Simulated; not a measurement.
## Charge state 0 of H_i (6-fold void) in AlH3 (R-3c)

Aim: the structure, spin and electronic states of H_i (6-fold void) in AlH3 (R-3c) with charge 0. The model is a cell of 64 host atoms with 1 H put in.

Method: plane-wave PAW DFT, PBEsol; relaxation and single points of a defect supercell.

## (1) Starting point

The cell holds 65 atoms: 16 Al and 49 H. Cell: a = 9.317 Å, b = 9.317 Å, c = 9.317 Å, α = 55.6°, β = 55.6°, γ = 55.6°. It derives from AlH3 (space group R-3c). Nearest the centre at fractional (0.091, 0.091, 0.091): H65 at 0.00 Å, H15 at 1.71 Å, H22 at 1.71 Å, H37 at 1.71 Å, H36 at 1.83 Å, H19 at 1.83 Å, H16 at 1.83 Å, Al2 at 2.13 Å.

As a file:

```xyz
65
Lattice="4.3455 2.5088 7.8505 -4.3455 2.5088 7.8505 0.0000 -5.0177 7.8505" Properties=species:S:1:pos:R:3 pbc="T T T"
Al    0.0000    0.0000    5.8878
Al    0.0000    0.0000    0.0000
H    -0.7552    1.2008    4.9065
H     1.4175    0.0536    4.9065
H     0.6623    1.2544    6.8691
H    -1.4175   -0.0536    6.8691
H     0.7552   -1.2008    6.8691
H    -0.6623   -1.2544    4.9065
Al    0.0000   -2.5088    9.8131
Al    0.0000   -2.5088    3.9252
H    -0.7552   -1.3081    8.8318
H     1.4175   -2.4552    8.8318
H     0.6623   -1.2544   10.7944
H    -1.4175   -2.5625   10.7944
H     0.7552   -3.7096   10.7944
H    -0.6623   -3.7633    8.8318
Al   -2.1727    1.2544    9.8131
Al   -2.1727    1.2544    3.9252
H    -2.9279    2.4552    8.8318
H    -0.7552    1.3081    8.8318
H    -1.5104    2.5088   10.7944
H    -3.5902    1.2008   10.7944
H    -1.4175    0.0536   10.7944
H    -2.8350    0.0000    8.8318
Al   -2.1727   -1.2544   13.7383
Al   -2.1727   -1.2544    7.8505
H    -2.9279   -0.0536   12.7570
H    -0.7552   -1.2008   12.7570
H    -1.5104    0.0000   14.7196
H    -3.5902   -1.3081   14.7196
H    -1.4175   -2.4552   14.7196
H    -2.8350   -2.5088   12.7570
Al    2.1727    1.2544    9.8131
Al    2.1727    1.2544    3.9252
H     1.4175    2.4552    8.8318
H     3.5902    1.3081    8.8318
H     2.8350    2.5088   10.7944
H     0.7552    1.2008   10.7944
H     2.9279    0.0536   10.7944
H     1.5104    0.0000    8.8318
Al    2.1727   -1.2544   13.7383
Al    2.1727   -1.2544    7.8505
H     1.4175   -0.0536   12.7570
H     3.5902   -1.2008   12.7570
H     2.8350    0.0000   14.7196
H     0.7552   -1.3081   14.7196
H     2.9279   -2.4552   14.7196
H     1.5104   -2.5088   12.7570
Al    0.0000    2.5088   13.7383
Al    0.0000    2.5088    7.8505
H    -0.7552    3.7096   12.7570
H     1.4175    2.5625   12.7570
H     0.6623    3.7633   14.7196
H    -1.4175    2.4552   14.7196
H     0.7552    1.3081   14.7196
H    -0.6623    1.2544   12.7570
Al    0.0000    0.0000   17.6635
Al    0.0000    0.0000   11.7757
H    -0.7552    1.2008   16.6822
H     1.4175    0.0536   16.6822
H     0.6623    1.2544   18.6448
H    -1.4175   -0.0536   18.6448
H     0.7552   -1.2008   18.6448
H    -0.6623   -1.2544   16.6822
H     0.0000    0.0000    2.1330
```

Known beforehand: the electronic dielectric constant, (4.97, 4.97, 5.17), and the static one, (11.61, 11.61, 14.44), computed on the host (DFPT, PBEsol).

The cell's shortest repeat is 8.7 Å.

Spin is on, and the cell's moment is fixed at 1 μB.

## (2) Relaxation, PBEsol

Random displacements of about 0.08 Å break the site symmetry at the start, so that the relaxation can reach a distorted minimum if there is one. Forces are taken at one point at (¼, ¼, ¼). The electron count is odd, so at least one spin is unpaired; this run locks the moment at 1 μB.

File q0_M1.relax/input.yaml:

```yaml
crystal:
  lattice:
    - [2.17272665, 1.25442433, 3.92522725]
    - [-2.17272665, 1.25442433, 3.92522725]
    - [0.0, -2.50884861, 3.92522727]
  atoms:
    - { symbol: Al, position: [0.5, 0.5, 0.5] }
    - { symbol: Al, position: [0.0, 0.0, 0.0] }
    - { symbol: H, position: [0.40241194, 0.75, 0.09758806] }
    - { symbol: H, position: [0.75, 0.09758806, 0.40241194] }
    - { symbol: H, position: [0.90241194, 0.59758806, 0.25] }
    - { symbol: H, position: [0.25, 0.90241194, 0.59758806] }
    - { symbol: H, position: [0.59758806, 0.25, 0.90241194] }
    - { symbol: H, position: [0.09758806, 0.40241194, 0.75] }
  supercell: [2, 2, 2]
  defects:
    - { interstitial: { symbol: H, position: [0.090567, 0.090567, 0.090567] } }
basis:
  ecutwfc: 420
  xc_grid: 2
hamiltonian:
  xc: pbesol
kpoints:
  mp_grid: { grid: [1, 1, 1], shift: [0.25, 0.25, 0.25] }
magnetization:
  spin_polarized: true
  initial_magnetization: 1
  spin_locking: { lock_magnetization: hard }
scf:
  occupations: { method: fixed }
  max_iter: 80
output:
  forces: true
  charged_corrections:
    epsilon: [4.97, 4.97, 5.17]
    static_epsilon: [11.61, 11.61, 14.44]
relax:
  f_tol: 0.02
  max_steps: 80
  random_displacement: { amplitude: 0.08, seed: 6242 }
checkpoint:
  write: "../q0_M1.relax.run"
  compress: false
  write_wavefunctions: true
  write_every: 100000
```

Started as:

```sh
dft run input.yaml --threads 2 --pin off --max-ram 3768MiB --backend cpu --events-out ev --progress --plain --runs-dir out
```

Numbers of over 12 decimals in the logs are rounded to 6 here.

The log of the run:

```text
[... repeated set-up lines and file paths are left out, and long positions are rounded to six places ...]
Engine: dft, x86_64-unknown-linux-gnu
Pseudopotentials: kind: paw
Pseudopotential: Al, paw, valence charge 3, recommended cutoff 420 eV (normal), Al.paw
Pseudopotential: H, paw, valence charge 1, recommended cutoff 420 eV (normal), H.paw
Functional definition: PBEsol
  exchange = pbesol_x
  correlation = pbesol_c
Crystal: 65 atoms, lattice volume = 513.518 Å³
Basis set: ecut = 420 eV, 10017 PW (Γ), exchange–correlation on 128×128×128 points (8 copies of the dense FFT grid, shifted against one another)
Bands: 114, of which v1, the nominal top of the filled ones, is band 49 counted from 1 (48 counted from 0)
Symmetry: 1 space group operations
k-points: 1
Non-local potential: Al, projectors of the file, l = 0: 2, l = 1: 2, l = 2: 1
Non-local potential: H, projectors of the file, l = 0: 2, l = 1: 1
PAW form: soft (Blöchl's): semilocal exchange-correlation on the pseudo side does not see the compensation charge
PAW frozen core: Al, regenerated for the run's functional, and the local potential with it (the file was generated under x = pbe(κ = 0.804, μ = 0.219515), c = pbe(β = 0.066725))
PAW one-centre angular grid: Al, 110 points (default); XC on 64 Gauss nodes
PAW one-centre angular grid: H, 110 points (default); XC on 64 Gauss nodes
Initial density: superposition of atomic densities (chi_scale 0.1, normalization cell, long waves kept (reshape's long-wave potential 0.02 eV rms))
Starting moments: Σ|m| = 1 μB on 65 of 65 sites
Initial wavefunctions: pseudopotential atomic-orbital guess
Functional: x = pbesol(κ = 0.804, μ = 0.123457), c = pbesol(β = 0.046)
SCF iter   1: F=—  HF=-9164.286267 eV  |F-HF|=—  |Δ(HF+E_count)|=         —  Δρ=4.45e-2 (↑4.37e-2 ↓4.45e-2)  dr2=2.97e1  dr2_m=1.40e-1  M=1.000 μB ∫|m|=1.009 μB  β_m=0.30  ethr=3.10e-3  ⟨swp⟩=4.0  Hψ=758  notcnv=0  defer=122
preconditioner: auto → Resta (q_TF=auto, 2.067 Å⁻¹)  ε∞=2.9  [insulator: Δε(μ)=1.049 eV  Ē_g=11.849 eV  n_scr=70 (ndim 8)  ℏωp=16.1 eV  f_vac=0.000  ε∞_Penn≈2.9]
spin=Collinear: Resta preconditioning applied to the charge; magnetization (m = ρ↑ − ρ↓) channel mixes plain (no charge-response kernel on spin).
SCF iter   2: F=—  HF=-9159.203548 eV  |F-HF|=—  |Δ(HF+E_count)|=    5.08e0  Δρ=3.05e-2 (↑2.99e-2 ↓3.05e-2)  dr2=1.43e1  dr2_m=8.11e-2  M=1.000 μB ∫|m|=1.013 μB  β_m=0.64  ethr=3.10e-3  ⟨swp⟩=3.0  Hψ=343  notcnv=0  defer=122
SCF iter   3: F=—  HF=-9154.384232 eV  |F-HF|=—  |Δ(HF+E_count)|=    4.82e0  Δρ=2.30e-3 (↑2.30e-3 ↓2.22e-3)  dr2=5.26e-2  dr2_m=1.90e-3  M=1.000 μB ∫|m|=1.063 μB  β_m=0.82  ethr=3.10e-3  ⟨swp⟩=2.0  Hψ=210  notcnv=0  defer=124
SCF iter   4: F=—  HF=-9154.406426 eV  |F-HF|=—  |Δ(HF+E_count)|=   2.22e-2  Δρ=5.33e-4 (↑5.33e-4 ↓4.01e-4)  dr2=4.09e-3  dr2_m=2.69e-4  M=1.000 μB ∫|m|=1.074 μB  β_m=0.90  ethr=5.42e-5  ⟨swp⟩=3.0  Hψ=345  notcnv=0  defer=127
SCF iter   5: F=—  HF=-9154.408558 eV  |F-HF|=—  |Δ(HF+E_count)|=   2.13e-3  Δρ=1.07e-4 (↑8.79e-5 ↓1.07e-4)  dr2=4.10e-4  dr2_m=4.26e-6  M=1.000 μB ∫|m|=1.078 μB  β_m=0.86  ethr=4.22e-6  ⟨swp⟩=2.5  Hψ=190  notcnv=0  defer=127
SCF iter   6: F=—  HF=-9154.408583 eV  |F-HF|=—  |Δ(HF+E_count)|=   2.44e-5  Δρ=3.38e-5 (↑3.38e-5 ↓2.76e-5)  dr2=1.72e-5  dr2_m=1.15e-6  M=1.000 μB ∫|m|=1.078 μB  β_m=0.93  ethr=4.23e-7  ⟨swp⟩=2.0  Hψ=173  notcnv=0  defer=127
SCF iter   7: F=-9154.408596 eV  HF=-9154.408596 eV  |F-HF|=6.83e-8  |Δ(HF+E_count)|=   1.35e-5  Δρ=5.45e-6 (↑5.45e-6 ↓4.68e-6)  dr2=5.73e-7  dr2_m=1.90e-8  M=1.000 μB ∫|m|=1.078 μB  ethr=1.03e-8  ⟨swp⟩=3.5  Hψ=431  notcnv=0
SCF 1 converged in 7 iterations: F = -9154.408596 eV  dr2 = 5.73e-7
  greatest PAW one-centre occupation: 0.402 electrons in one spin orbital (limit 2), on the Al atom at site 16 (counted from 0), in its partial waves of l = 0
relax step   1: F+E_penalty+E_count = -9154.40859597 eV  Δ(F+E_penalty+E_count) = +0.000e0 eV  max|allowed force component| = 1.515e0 eV/Å  Δτ_max = 0.0000 Å  (7 SCF iters, dr2 threshold 1.00e-5 eV, accepted)
[... the SCF cycles and remarks between the steps are left out from here to the last step ...]
relax step   2: F+E_penalty+E_count = -9155.86944293 eV  Δ(F+E_penalty+E_count) = -1.461e0 eV  max|allowed force component| = 5.475e-1 eV/Å  Δτ_max = 0.1976 Å  (6 SCF iters, dr2 threshold 1.00e-4 eV, accepted)
relax step   3: F+E_penalty+E_count = -9156.12489166 eV  Δ(F+E_penalty+E_count) = -2.554e-1 eV  max|allowed force component| = 3.157e-1 eV/Å  Δτ_max = 0.1959 Å  (6 SCF iters, dr2 threshold 1.87e-5 eV, accepted)
relax step   4: F+E_penalty+E_count = -9156.24964216 eV  Δ(F+E_penalty+E_count) = -1.248e-1 eV  max|allowed force component| = 3.014e-1 eV/Å  Δτ_max = 0.2000 Å  (6 SCF iters, dr2 threshold 1.30e-5 eV, accepted)
relax step   5: F+E_penalty+E_count = -9156.32932198 eV  Δ(F+E_penalty+E_count) = -7.968e-2 eV  max|allowed force component| = 1.234e-1 eV/Å  Δτ_max = 0.1949 Å  (6 SCF iters, dr2 threshold 3.02e-5 eV, accepted)
relax step   6: F+E_penalty+E_count = -9156.35764372 eV  Δ(F+E_penalty+E_count) = -2.832e-2 eV  max|allowed force component| = 2.083e-1 eV/Å  Δτ_max = 0.0872 Å  (6 SCF iters, dr2 threshold 2.55e-6 eV, accepted)
relax step   7: F+E_penalty+E_count = -9156.44277308 eV  Δ(F+E_penalty+E_count) = -8.513e-2 eV  max|allowed force component| = 2.660e-1 eV/Å  Δτ_max = 0.1729 Å  (7 SCF iters, dr2 threshold 7.27e-6 eV, accepted)
relax step   8: F+E_penalty+E_count = -9156.44928046 eV  Δ(F+E_penalty+E_count) = -6.507e-3 eV  max|allowed force component| = 3.351e-1 eV/Å  Δτ_max = 0.1925 Å  (6 SCF iters, dr2 threshold 7.08e-5 eV, accepted)
relax step   9: F+E_penalty+E_count = -9156.46044322 eV  Δ(F+E_penalty+E_count) = -1.116e-2 eV  max|allowed force component| = 1.388e-1 eV/Å  Δτ_max = 0.1005 Å  (5 SCF iters, dr2 threshold 1.00e-4 eV, accepted)
relax step  10: F+E_penalty+E_count = -9156.46691909 eV  Δ(F+E_penalty+E_count) = -6.476e-3 eV  max|allowed force component| = 8.700e-2 eV/Å  Δτ_max = 0.1095 Å  (6 SCF iters, dr2 threshold 3.30e-6 eV, accepted)
relax step  11: F+E_penalty+E_count = -9156.47186071 eV  Δ(F+E_penalty+E_count) = -4.942e-3 eV  max|allowed force component| = 1.827e-1 eV/Å  Δτ_max = 0.0558 Å  (6 SCF iters, dr2 threshold 1.30e-6 eV, accepted)
relax step  12: F+E_penalty+E_count = -9156.47632922 eV  Δ(F+E_penalty+E_count) = -4.469e-3 eV  max|allowed force component| = 2.012e-1 eV/Å  Δτ_max = 0.0810 Å  (6 SCF iters, dr2 threshold 1.31e-5 eV, accepted)
relax step  13: F+E_penalty+E_count = -9156.48869661 eV  Δ(F+E_penalty+E_count) = -1.237e-2 eV  max|allowed force component| = 1.408e-1 eV/Å  Δτ_max = 0.0529 Å  (5 SCF iters, dr2 threshold 4.05e-5 eV, accepted)
relax step  14: F+E_penalty+E_count = -9156.51501895 eV  Δ(F+E_penalty+E_count) = -2.632e-2 eV  max|allowed force component| = 2.620e-1 eV/Å  Δτ_max = 0.1377 Å  (7 SCF iters, dr2 threshold 9.70e-6 eV, accepted)
relax step  15: F+E_penalty+E_count = -9156.52290378 eV  Δ(F+E_penalty+E_count) = -7.885e-3 eV  max|allowed force component| = 1.162e-1 eV/Å  Δτ_max = 0.0653 Å  (6 SCF iters, dr2 threshold 3.36e-5 eV, accepted)
relax step  16: F+E_penalty+E_count = -9156.52811361 eV  Δ(F+E_penalty+E_count) = -5.210e-3 eV  max|allowed force component| = 8.077e-2 eV/Å  Δτ_max = 0.1595 Å  (7 SCF iters, dr2 threshold 2.65e-6 eV, accepted)
relax step  17: F+E_penalty+E_count = -9156.50626866 eV  Δ(F+E_penalty+E_count) = +2.184e-2 eV  max|allowed force component| = 2.369e-1 eV/Å  Δτ_max = 0.1456 Å  (7 SCF iters, dr2 threshold 1.28e-6 eV, rejected (line search))
relax step  18: F+E_penalty+E_count = -9156.53097639 eV  Δ(F+E_penalty+E_count) = -2.863e-3 eV  max|allowed force component| = 1.661e-2 eV/Å  Δτ_max = 0.0366 Å  (8 SCF iters, accepted)
relax step  19: F+E_penalty+E_count = -9156.53111886 eV  Δ(F+E_penalty+E_count) = -1.425e-4 eV  max|allowed force component| = 2.006e-2 eV/Å  Δτ_max = 0.0332 Å  (6 SCF iters, accepted)
SCF iter   1: F=—  HF=-9156.531152 eV  |F-HF|=—  |Δ(HF+E_count)|=         —  Δρ=1.11e-4 (↑1.10e-4 ↓1.11e-4)  dr2=1.73e-4  dr2_m=1.82e-6  M=1.000 μB ∫|m|=1.081 μB  β_m=0.30  ethr=1.12e-6  ⟨swp⟩=4.0  Hψ=415  notcnv=0  defer=127
SCF iter   2: F=—  HF=-9156.531134 eV  |F-HF|=—  |Δ(HF+E_count)|=   1.83e-5  Δρ=7.92e-5 (↑7.83e-5 ↓7.92e-5)  dr2=8.70e-5  dr2_m=1.01e-6  M=1.000 μB ∫|m|=1.081 μB  β_m=0.65  ethr=1.78e-7  ⟨swp⟩=1.0  Hψ=244  notcnv=0  defer=122
SCF iter   3: F=—  HF=-9156.531243 eV  |F-HF|=—  |Δ(HF+E_count)|=   1.09e-4  Δρ=3.26e-6 (↑3.26e-6 ↓3.22e-6)  dr2=1.87e-7  dr2_m=9.11e-9  M=1.000 μB ∫|m|=1.081 μB  β_m=0.71  ethr=8.96e-8  ⟨swp⟩=2.5  Hψ=219  notcnv=0  defer=122
iter 4 did not close the SCF: its close was put off for a magnetic moment that had not settled (scf_convergence_deferred on its scf_iter line)
SCF iter   4: F=-9156.531243 eV  HF=-9156.531243 eV  |F-HF|=4.77e-9  |Δ(HF+E_count)|=   3.18e-8  Δρ=1.10e-6 (↑1.10e-6 ↓1.01e-6)  dr2=1.55e-8  dr2_m=1.34e-9  M=1.000 μB ∫|m|=1.081 μB  β_m=0.86  ethr=1.03e-10  ⟨swp⟩=3.5  Hψ=431  notcnv=0
SCF iter   5: F=-9156.531243 eV  HF=-9156.531243 eV  |F-HF|=2.18e-11  |Δ(HF+E_count)|=   7.13e-9  Δρ=1.66e-7 (↑1.66e-7 ↓1.57e-7)  dr2=5.10e-10  dr2_m=4.36e-11  M=1.000 μB ∫|m|=1.081 μB  ethr=1.60e-11  ⟨swp⟩=1.0  Hψ=439  notcnv=0
SCF 20 converged in 5 iterations: F = -9156.531243 eV  dr2 = 5.10e-10
relax step  20: F+E_penalty+E_count = -9156.53124269 eV  Δ(F+E_penalty+E_count) = -1.238e-4 eV  max|allowed force component| = 4.326e-3 eV/Å  Δτ_max = 0.0044 Å  (5 SCF iters, accepted)
NSCF: frozen V_eff on 1 k-points
the band table was solved once a step of the walk had ended and its energy, with any forces and stress, was formed, with the checks that follow a solve (1543 applications of the Hamiltonian). They found nothing against the state; [...]
SCF converged after 5 iterations
Magnetization: 1.0000 μB (49.0000 up, 48.0000 down)
Absolute magnetization: 1.0834 μB (∫|ρ↑−ρ↓|, with the PAW one-centre terms)
Spin contamination: 0.0021 ħ² per cell (⟨S²⟩ above its minimum at these occupations)
Per-site moments (μB) at R_I (Å): [(0.00453022, 0.713486), (0.00453395, 0.713498), (0.000621666, 0.713486), [... 62 left out ...]
Free energy (F): -9156.531243 eV
Harris-Foulkes:  -9156.531243 eV  (|F-HF|=2.18e-11)
Internal energy: -9156.531243 eV  (E = F + TS)
E sigma→0 (E₀):  -9156.531243 eV
Fermi energy:    4.109717 (↑ 4.109717, ↓ 1.360490) eV
--- Per-component energies (eV) ---
  E_band       = -159.131202
  E_kinetic    = 1062.192333
  E_local      = -642.220017  (includes V_loc(G=0)·N_el)
  E_nonlocal   = 225.781638
  E_hartree    = 160.846906
  E_xc         = -1068.927830
  E_vxc        = -1038.993317  (∫ρ·V_xc dr)
  E_paw        = -7298.746894  (= ΣΔE_a)
  E_vpaw       = -87.523750  (= ΣTr[D̂ρ^β])
  E_aug_tail   = -0.061889  (compensation charges beyond the density's cutoff)
  E_ewald      = -1595.701713
  E_core_change = 0.306224  (= ΣΔE_core)
  E_smearing   = -0.000000  (= −TS)
  E_closure    = 0.000000  (closes the sum)
  Σ components = -9156.531243   (vs F -9156.531243, Δ=0.00e0)
--- Forces (eV/Å), atoms counted from 1 ---
  atom   1  Al    -0.00142083     0.00165210     0.00125536
  atom   2  Al     0.00118783    -0.00094172     0.00026602
  [... 6 atoms left out ...]
  atom   9  Al     0.00010467    -0.00432556     0.00147095
  [... 5 atoms left out ...]
  atom  15  H      0.00035211    -0.00099139     0.00024021
  atom  16  H      0.00057674     0.00143651     0.00078261
  [... 2 atoms left out ...]
  atom  19  H      0.00025061     0.00028020    -0.00012842
  [... 2 atoms left out ...]
  atom  22  H     -0.00077864    -0.00101201     0.00141638
  [... 10 atoms left out ...]
  atom  33  Al    -0.00066080     0.00207990     0.00057158
  [... 2 atoms left out ...]
  atom  36  H     -0.00011463     0.00042368    -0.00017702
  atom  37  H     -0.00037485    -0.00081163    -0.00043661
  [... 27 atoms left out ...]
  atom  65  H      0.00057498     0.00144629    -0.00068242
  max |Σ_I F_I| component: 3.25e-6 eV/Å
--- Band table (eV) ---
  k-point 0 ↑: bands = ["-7.4709", "-6.4115", "-5.5843", "-5.1563", [... 106 left out ...] "13.3337", "13.3667", "13.3785", "13.4480"]
  k-point 0 ↓: bands = ["-7.4012", "-6.3370", "-5.4843", "-5.1315", [... 106 left out ...] "13.3840", "13.4071", "13.4225", "13.4907"]
--- Relaxed structure (20 steps of the walk, 19 accepted, 0 SCFs on fresh bases) ---
  F+E_penalty+E_count = -9156.53124269 eV   max|allowed force component| = 4.326e-3 eV/Å
  atoms:
    - { symbol: Al, position: [0.249330, 0.249190, 0.248492] }
    - { symbol: Al, position: [-0.000181, 0.000546, -0.001046] }
    [... 6 atoms left out ...]
    - { symbol: Al, position: [0.252950, 0.253067, 0.735975] }
    [... 5 atoms left out ...]
    - { symbol: H, position: [0.248415, 0.124922, 0.999877] }
    - { symbol: H, position: [0.052183, 0.201092, 0.870055] }
    [... 2 atoms left out ...]
    - { symbol: H, position: [0.201417, 0.872534, 0.048616] }
    [... 2 atoms left out ...]
    - { symbol: H, position: [0.119652, 0.949698, 0.301400] }
    [... 10 atoms left out ...]
    - { symbol: Al, position: [0.745176, 0.250994, 0.251922] }
    [... 2 atoms left out ...]
    - { symbol: H, position: [0.874380, 0.049343, 0.201848] }
    - { symbol: H, position: [0.946871, 0.300034, 0.128624] }
    [... 27 atoms left out ...]
    - { symbol: H, position: [0.149732, 0.124729, 0.098824] }
```

It took 2.3 min on 2 threads of Intel Xeon Platinum 8259CL at 2.50GHz (Skylake/Cascade Lake), shared host; peak memory 1 GiB; 4.5 min of CPU time.

Step by step:

```csv
step,energy less that of the first step (eV),largest force component (eV/Å)
1,0.0000,1.5152
2,-1.4608,0.5475
3,-1.7163,0.3157
4,-1.8410,0.3014
5,-1.9207,0.1234
6,-1.9490,0.2083
7,-2.0342,0.2660
8,-2.0407,0.3351
9,-2.0518,0.1388
10,-2.0583,0.0870
11,-2.0633,0.1827
12,-2.0677,0.2012
13,-2.0801,0.1408
14,-2.1064,0.2620
15,-2.1143,0.1162
16,-2.1195,0.0808
17,-2.0977,0.2369
18,-2.1224,0.0166
19,-2.1225,0.0201
20,-2.1226,0.0043
```

Relaxation step 17 was tried and not accepted.

The atoms that moved most (Å, from the sites as typed, ahead of the random displacement, the mean shift of all atoms taken out):

```csv
atom,dx,dy,dz,length
H65,0.112,0.191,0.799,0.829
H15,-0.215,-0.372,-0.012,0.430
Al9,0.003,0.084,-0.061,0.104
Al34,0.071,0.044,0.036,0.091
H11,0.003,0.069,-0.029,0.075
H21,-0.071,0.010,-0.013,0.073
H14,0.044,-0.056,-0.012,0.072
H51,0.058,0.037,0.004,0.069
```

The largest force component ends at 0.0043 eV/Å, within the tolerance of 0.02 eV/Å. The energy fell by 2.12 eV, counted from the randomly displaced start.

Neighbours of H65 at the end:

```csv
atom,distance (Å)
H15,0.859
H22,1.656
H37,1.658
H4,2.369
H16,2.371
H19,2.383
H3,2.384
H8,2.545
H36,2.547
```

Among the atoms that came to bonding distance: H15–H65 0.86 Å (from 1.71).

(Continued in part 2 of 2.)

[Logs are printed without paths, hosts, clocks, repeated set-up lines and the standing remarks that a program may print on its own settings, such as how far it seeks lower states.]

[Hosts, paths, dates, database ids (printed as entryN), source tags and the programs' standing remarks are cut or masked in the printed files.]

[A defect's name tells the site on which it was built; relaxed atoms can leave that site.]

[For some hosts the program warned that the k-mesh of the response run may be too coarse for force constants and the static dielectric constant; such warnings are not shown here.]
